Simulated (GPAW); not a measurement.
**How the form of the self-energy moves the gap of H6PbCBr3N (Pm)**

Wanted: the gap of H6PbCBr3N (Pm) under several approximations, with cost.

Method: LDA and many-body steps on it, plane waves, in GPAW 26.7.0.

### Step 1. Set-up

It takes space group Pm (No. 6, monoclinic). The conventional cell has a = 6.039 Å, b = 6.060 Å, c = 6.128 Å, α = 90.00°, β = 90.07°, γ = 90.00°. Nearest to H lie 1 N at 1.04 Å. H has 1 N at 1.04 Å nearest. H has 1 C at 1.09 Å nearest. Nearest to H lie 1 C at 1.10 Å. Pb has 6 Br at 2.98 to 3.11 Å nearest. Nearest to C lie 3 H at 1.09 to 1.10 Å and 1 N at 1.49 Å. Farther neighbours and most contacts between anions are not listed.

Coordinates:

```cif
data_structure
_symmetry_space_group_name_H-M 'Pm'
_symmetry_Int_Tables_number 6
_cell_length_a 6.0385
_cell_length_b 6.0597
_cell_length_c 6.1282
_cell_angle_alpha 90.000
_cell_angle_beta 90.072
_cell_angle_gamma 90.000
_cell_volume 224.24
loop_
_atom_site_label
_atom_site_type_symbol
_atom_site_symmetry_multiplicity
_atom_site_Wyckoff_symbol
_atom_site_fract_x
_atom_site_fract_y
_atom_site_fract_z
_atom_site_occupancy
H1 H 2 c 0.21826 0.86210 0.96819 1
H2 H 1 a 0.17779 0.00000 0.19864 1
H3 H 2 c 0.82510 0.85194 0.06162 1
H4 H 1 a 0.86934 0.00000 0.81171 1
Pb1 Pb 1 b 0.47527 0.50000 0.47799 1
C1 C 1 a 0.89731 0.00000 0.98852 1
Br1 Br 1 b 0.43003 0.50000 0.97275 1
Br2 Br 1 a 0.43485 0.00000 0.51271 1
Br3 Br 1 b 0.96654 0.50000 0.44074 1
N1 N 1 a 0.14061 0.00000 0.03246 1
```

The cell and positions are those that the Materials Project relaxed with its own functionals (PBE, PBE+U or r2SCAN), kept fixed. Spin-orbit coupling is left out unless a step names it.

### Step 2. Empty states on the mesh, 2×2×2 mesh, 276 bands

This step: GPAW 26.7.0; DFT, LDA, plane waves, PAW.

The sums over transitions need many empty states on a uniform mesh; this step solves for them.

run.py

```python
import json
import numpy as np
from gpaw.mpi import world
from gpaw import GPAW

calc = GPAW('gs.gpw').fixed_density(kpts={'size': (2, 2, 2), 'gamma': True},
    nbands=322,
    convergence={'bands': 276},
    txt='nscf.txt')
calc.write('full.gpw', mode='all')
res = {}
kpts = calc.get_ibz_k_points()
res['kpts'] = kpts
res['eigenvalues'] = [calc.get_eigenvalues(kpt=k) for k in range(len(kpts))]
res['n_electrons'] = calc.get_number_of_electrons()

if world.rank == 0:
    with open('result.json', 'w') as f:
        json.dump(res, f, default=lambda x: x.tolist())
```

Launch:

```sh
$ mpirun -n 8 gpaw python run.py
```

Numbers of over 12 decimals in the logs are rounded to 6 here.

The log of the run:

```text
Diagonalizing LCAO Hamiltonian
Converting LCAO to pw mode
convergence criteria:
- Maximum integral of absolute [eigenst]ate change: 4e-08 eV^2 / valence electron
maximum number of iterations: 100

SCF iterations
|iter     |     time |      energy | eigst |  dens |
|iter:   1|  |             | +4.34 |       |
|iter:   2|  |             | +3.12 |       |
|iter:   3|  |             | +2.04 |       |
[...]
|iter:  17|  |             | -7.04 |       |
|iter:  18|  |             | -7.25 |       |
|iter:  19|  |             | -7.57c|       |
SCF steps: 19
  __  _  _
 | _ |_)|_||  |
 |__||  | ||/\| - 26.7.0

Input parameters:
  mode=PW(ecut=600.0),
  convergence={'bands': 276},
  gpts=array([35, 35, 35]),
  kpts=MonkhorstPack(size=(2, 2, 2), gamma=True),
  maxiter=100,
  nbands=322,
  occupations=Occupations(name='fermi-dirac', width=0.001, fixmagmom=False),
  parallel={},
  xc=XC(name='LDA')
# Writing to full.gpw (mode='all')
  [... matrices ...]

timing:  # [seconds]
  Total: 0.292  # ━━━━━━━━━━━━━━━━━━━━━━━━━━━━━━━━━━━━━━━━━━━━━━━━━━━━━━━━━━━
```

Elapsed: 77 s, on 8 MPI ranks of Intel Xeon 6975P-C (Granite Rapids), shared host; peak memory 3.3 GiB.

This step gave:

* gap: 1.898 eV
* k of the valence top: 0.5, 0.5, 0.5
* k of the conduction bottom: 0.5, 0.5, 0.5
* least direct gap: 1.898 eV
* k points computed: 8
* lowest point of the top converged band, above the valence top: 58.1038 eV

On this mesh the gap is 1.898 eV.

### Step 3. G0W0, Godby-Needs plasmon pole

G0W0 replaces the xc potential by the self-energy, built once from these orbitals. Only a window of levels is corrected, while the sums run over the empty bands that the input names.

This step: G0W0 with a vertex from the rALDA kernel on LDA, plane waves, PAW.

run.py

```python
import json
import numpy as np
from gpaw.mpi import world
from gpaw.response.g0w0 import G0W0

gw = G0W0('full.gpw',
    filename='gw',
    kpts=[0, 7],
    bands=(23, 27),
    ecut=65,
    nbands=266,
    integrate_gamma='WS',
    ppa=True,
    xc='rALDA',
    fxc_mode=None,
    fxc_modes=['GWP', 'GWS', 'GWG'],
    do_GW_too=True)
gw.calculate()
res = {mode: {k: v for k, v in r.items() if k != 'sigma_eskwn'}
       for mode, r in gw.all_results.items()}

if world.rank == 0:
    with open('result.json', 'w') as f:
        json.dump(res, f, default=lambda x: x.tolist())
```

Launch:

```sh
$ mpirun -n 8 gpaw python run.py
```

The log of the run:

```text
Using integrator: PointIntegrator
FrequencyGridDescriptor(from 0.000+0.000j to 0.000+27.211j eV, 2 points)
Nonperiodic BCs:  [False False False]
Using integrator: PointIntegrator
FrequencyGridDescriptor(from 0.000+0.000j to 0.000+27.211j eV, 2 points)
Nonperiodic BCs:  [False False False]
  ___  _ _ _
 |   || | | |
 | | || | | |
 |__ ||_____|
 |___|

BZ k-points: Symmetries present (total): 2

  [... matrices ...]
8 k-points: 2 x 2 x 2 Monkhorst-Pack grid + [1/4,1/4,1/4]
8 k-points in the irreducible part of the Brillouin zone
       k-points in crystal coordinates                weights
   0:     0.00000000    0.00000000    0.00000000          1/8
   1:     0.00000000    0.00000000    0.50000000          1/8
   2:     0.00000000    0.50000000    0.00000000          1/8
   3:     0.00000000    0.50000000    0.50000000          1/8
   4:     0.50000000    0.00000000    0.00000000          1/8
   5:     0.50000000    0.00000000    0.50000000          1/8
   6:     0.50000000    0.50000000    0.00000000          1/8
   7:     0.50000000    0.50000000    0.50000000          1/8

Distributing spins, k-points and bands (1 x 2 x 4) over 8 processes
Number of blocks: 1

Quasi particle states:
k-points (IBZ indices): [0, 7]
Band range: (23, 27)
  [... matrices ...]
Computational parameters:
Plane wave cut-off: 65 eV
Number of bands: 266
Coulomb cutoff: None
Broadening: 0.1 eV

fxc modes: GW, GWG, GWP, GWS
Kernel: rALDA
Using Godby-Needs plasmon-pole approximation:
  Fitting energy: i*E0, E0 = 1.000 Hartree
Summing all q:

Calculating screened Coulomb potential
No Coulomb truncation
FrequencyGridDescriptor(from 0.000+0.000j to 0.000+27.211j eV, 2 points)
Removing empty qpoint cache files...

Calculating chi0 body with:
    Ground state adapter containing:
    Number of spins: 1
    Number of kpoints: 8
    Number of irreducible kpoints: 8
    Number of completely occupied states: 25
    Number of partially occupied states: 25
    Occupied states memory: 16.355515 M / cpu

    Linear response parametrization:
    q_c: [0.0, 0.0, 0.0]
    Number of frequency points: 2
    Planewave cutoff: 65.0
    Number of bands: 266
    Number of planewaves: 253
    Broadening (eta): 1e-06
    comm.size: 8
    kncomm.size: 8
    blockcomm.size: 1

    Memory estimate of potentially large arrays:
        chi0_wGG: 1.953400 M / cpu
Integrating chi0 body.

Symmetries of q_c:
    Direct symmetries (Uq -> q): 2
    Indirect symmetries (TUq -> q): 2
In total 4 allowed symmetries.

  [... matrices ...]
8 groups of equivalent kpoints. 0.0% reduction.

Integral kind: response function
Integrating chi0 head and wings.

Symmetries of q_c:
    Direct symmetries (Uq -> q): 2
    Indirect symmetries (TUq -> q): 2
In total 4 allowed symmetries.

  [... matrices ...]
8 groups of equivalent kpoints. 0.0% reduction.

Integral kind: response function wings
Calculating rALDA kernel at 65.0 eV cutoff
q point 0 complete
q point 1 complete
q point 2 complete
q point 3 complete
q point 4 complete
q point 5 complete
q point 6 complete
q point 7 complete

Calculating chi0 body with:
    Ground state adapter containing:
    Number of spins: 1
    Number of kpoints: 8
[... the further q-points ...]

Results:
f:      Occupation numbers
eps:     KS-eigenvalues [eV]
vxc:     KS vxc [eV]
exx:     Exact exchange [eV]
sigma:   Self-energies [eV]
dsigma:  Self-energy derivatives
Z:       Renormalization factors
qp:      QP-energies [eV]

k-point 0 (0): (0.000, 0.000, 0.000)                GWP
band       f     eps     vxc     exx   sigma  dsigma       Z      qp
                                                                  GWP
  23   1.000  -0.785 -15.329 -19.000   2.733  -0.291   0.774  -1.511
  24   1.000  -0.767 -15.346 -18.997   2.725  -0.292   0.774  -1.484
  25   0.000   4.075  -8.497  -4.271  -3.443  -0.205   0.830   4.725
  26   0.000   5.290 -13.212  -8.373  -3.634  -0.262   0.793   6.245
                                                                  GWS
  23   1.000  -0.785 -15.329 -19.000   2.911  -0.258   0.795  -1.389
  24   1.000  -0.767 -15.346 -18.997   2.901  -0.259   0.794  -1.363
[...]
GWG
[...]
GW
[...]
k-point 1 (7): (0.500, 0.500, 0.500)                GWP
band       f     eps     vxc     exx   sigma  dsigma       Z      qp
                                                                  GWP
[...]
GWS
[...]
GWG
[...]
GW
[...]
24   1.000   0.239 -17.250 -19.212   1.727  -0.253   0.798   0.051
  25   0.000   2.137 -12.040  -7.739  -3.145  -0.228   0.815   3.079
  26   0.000   2.150 -12.002  -7.670  -3.157  -0.227   0.815   3.108
```

Run time: 14 min. Hardware: 8 MPI ranks; peak memory 26 GiB.

This step gave:

| Property | Result |
| --- | --- |
| gap with the vertex in the polarisability | 2.920 eV |
| gap with the vertex in the self-energy | 3.283 eV |
| gap with the vertex in both | 3.203 eV |
| G0W0 gap on the points computed | 3.029 eV |
| least direct G0W0 gap on the computed points | 3.029 eV |
| Z at the valence top | 0.7983 |
| Z at the conduction bottom | 0.8146 |
| starting gap on the mesh | 1.898 eV |
| k of the valence top | 0.5, 0.5, 0.5 |
| k of the conduction bottom | 0.5, 0.5, 0.5 |

The gap on the mesh goes from 1.90 eV to 3.03 eV, a correction of +1.13 eV.

### Step 4. G0W0 with rALDA vertex

Changes to run.py since step 3:

```diff
@@ -9,4 +9,4 @@
     bands=(23, 27),
-    ecut=65,
-    nbands=266,
+    ecut=39,
+    nbands=124,
     integrate_gamma='WS',
@@ -14,5 +14,3 @@
     xc='rALDA',
-    fxc_mode=None,
-    fxc_modes=['GWP', 'GWS', 'GWG'],
-    do_GW_too=True)
+    fxc_mode='GWG')
 gw.calculate()
```

Launch:

```sh
$ mpirun -n 8 gpaw python run.py
```

The log of the run:

```text
Using integrator: PointIntegrator
FrequencyGridDescriptor(from 0.000+0.000j to 0.000+27.211j eV, 2 points)
Nonperiodic BCs:  [False False False]
Using integrator: PointIntegrator
FrequencyGridDescriptor(from 0.000+0.000j to 0.000+27.211j eV, 2 points)
Nonperiodic BCs:  [False False False]
  ___  _ _ _
 |   || | | |
 | | || | | |
 |__ ||_____|
 |___|

BZ k-points: Symmetries present (total): 2

  [... matrices ...]
8 k-points: 2 x 2 x 2 Monkhorst-Pack grid + [1/4,1/4,1/4]
8 k-points in the irreducible part of the Brillouin zone
       k-points in crystal coordinates                weights
   0:     0.00000000    0.00000000    0.00000000          1/8
   1:     0.00000000    0.00000000    0.50000000          1/8
   2:     0.00000000    0.50000000    0.00000000          1/8
[...]
6:     0.50000000    0.50000000    0.00000000          1/8
   7:     0.50000000    0.50000000    0.50000000          1/8

Distributing spins, k-points and bands (1 x 2 x 4) over 8 processes
Number of blocks: 1

Quasi particle states:
k-points (IBZ indices): [0, 7]
Band range: (23, 27)
  [... matrices ...]
Computational parameters:
Plane wave cut-off: 39 eV
Number of bands: 124
Coulomb cutoff: None
Broadening: 0.1 eV

fxc modes: GWG
Kernel: rALDA
Using Godby-Needs plasmon-pole approximation:
  Fitting energy: i*E0, E0 = 1.000 Hartree
Summing all q:

Calculating screened Coulomb potential
No Coulomb truncation
FrequencyGridDescriptor(from 0.000+0.000j to 0.000+27.211j eV, 2 points)
Removing empty qpoint cache files...

Calculating chi0 body with:
    Ground state adapter containing:
    Number of spins: 1
    Number of kpoints: 8
    Number of irreducible kpoints: 8
    Number of completely occupied states: 25
    Number of partially occupied states: 25
[...]
q_c: [0.0, 0.0, 0.0]
    Number of frequency points: 2
    Planewave cutoff: 39.0
    Number of bands: 124
    Number of planewaves: 123
    Broadening (eta): 1e-06
    comm.size: 8
    kncomm.size: 8
    blockcomm.size: 1

    Memory estimate of potentially large arrays:
        chi0_wGG: 0.461700 M / cpu
Integrating chi0 body.

Symmetries of q_c:
    Direct symmetries (Uq -> q): 2
    Indirect symmetries (TUq -> q): 2
In total 4 allowed symmetries.

  [... matrices ...]
8 groups of equivalent kpoints. 0.0% reduction.

Integral kind: response function
Integrating chi0 head and wings.

Symmetries of q_c:
    Direct symmetries (Uq -> q): 2
    Indirect symmetries (TUq -> q): 2
In total 4 allowed symmetries.

  [... matrices ...]
8 groups of equivalent kpoints. 0.0% reduction.

Integral kind: response function wings
Calculating rALDA kernel at 39.0 eV cutoff
q point 0 complete
q point 1 complete
q point 2 complete
[...]
q point 6 complete
q point 7 complete

Calculating chi0 body with:
    Ground state adapter containing:
    Number of spins: 1
    Number of kpoints: 8
[... the further q-points ...]

Results:
f:      Occupation numbers
eps:     KS-eigenvalues [eV]
vxc:     KS vxc [eV]
exx:     Exact exchange [eV]
sigma:   Self-energies [eV]
dsigma:  Self-energy derivatives
Z:       Renormalization factors
qp:      QP-energies [eV]

k-point 0 (0): (0.000, 0.000, 0.000)                GWG
band       f     eps     vxc     exx   sigma  dsigma       Z      qp
                                                                  GWG
  23   1.000  -0.785 -15.329 -19.000   3.124  -0.263   0.792  -1.218
  24   1.000  -0.767 -15.346 -18.997   3.115  -0.264   0.791  -1.191
  25   0.000   4.075  -8.497  -4.271  -2.800  -0.174   0.852   5.290
[...]
k-point 1 (7): (0.500, 0.500, 0.500)                GWG
band       f     eps     vxc     exx   sigma  dsigma       Z      qp
                                                                  GWG
[...]
25   0.000   2.137 -12.040  -7.739  -2.634  -0.211   0.826   3.515
  26   0.000   2.150 -12.002  -7.670  -2.648  -0.210   0.826   3.542
```

Wall time 3.8 min (8 MPI ranks); peak memory 15 GiB; 31 min of CPU time.

This step gave:

```yaml
quasiparticle_gap_on_the_points_computed: 3.109 eV
least_direct_quasiparticle_gap_on_the_computed_points: 3.109 eV
z_at_the_valence_top: 0.8083
z_at_the_conduction_bottom: 0.8259
starting_gap_on_the_mesh: 1.898 eV
k_of_the_valence_top: 0.5, 0.5, 0.5
k_of_the_conduction_bottom: 0.5, 0.5, 0.5
```

Against G0W0 in GPAW (2×2×2 mesh, 266 bands, screening to 65 eV, Godby-Needs plasmon pole), the gap moves by +0.080 eV.

### Step 5. The runs together

Times are wall times on 8 MPI ranks of Intel Xeon 6975P-C (Granite Rapids), shared host, good to a factor of about two.

```
                           run   mesh  bands  screening cutoff (eV)  DFT gap (eV)  gap on the mesh (eV)  direct (eV)     time
G0W0, Godby-Needs plasmon pole  2×2×2    266                     65         1.898                 3.029        3.029   14 min
        G0W0 with rALDA vertex  2×2×2    124                     39         1.898                 3.109        3.109  3.8 min
```

### Step 6. Results

| Property | Result |
| --- | --- |
| G0W0, Godby-Needs plasmon pole | 3.029 eV |
| G0W0 with rALDA vertex | 3.109 eV |
| known limits | not at the basis limit; no spin-orbit coupling; coarse k mesh |

G0W0 with rALDA vertex: +0.080 eV against G0W0, Godby-Needs plasmon pole, at other bands or cutoff, so not like for like. With the rALDA kernel as a vertex the gap is 2.92 eV (in the polarisability), 3.28 eV (in the self-energy) and 3.20 eV (in both), against 3.03 eV without. Bands and cutoff are finite, so the gap is not at the basis limit. The miss can reach some tenths of an eV and take either sign; the mesh is an error of its own. These stock PAW sets were not made for GW; the filled d or f shell of Br lies in the frozen core, which bears on start and correction. In the G0W0 runs levels were corrected at 2 k points alone, so a gap called «on the mesh» is the least over those, and an edge elsewhere would be missed. The 2×2×2 mesh is coarse for this cell, which bears on the long-range parts of exchange and screening. Mesh or cutoff lie under what a gap needs, so these runs test behaviour and cost; their gaps are not to be quoted. Where an edge is built on 6p states of lead, bismuth or thallium, scalar-relativistic gaps usually stand too wide, by a few tenths to over one eV. The many-body steps are scalar-relativistic: spin-orbit coupling is not in them.

[Paths, hosts, dates, memory and timing lines, banners, echoed tables and standing remarks are left out of the program output.]

[Logs are printed without paths, hosts, clocks, repeated set-up lines and the standing remarks that a program may print on its own settings, such as how far it seeks lower states.]

[Runs of the session that timed out or met a known fault of the program may be left out.]

[Hosts, paths, dates, database ids (printed as entryN), source tags and the programs' standing remarks are cut or masked in the printed files.]
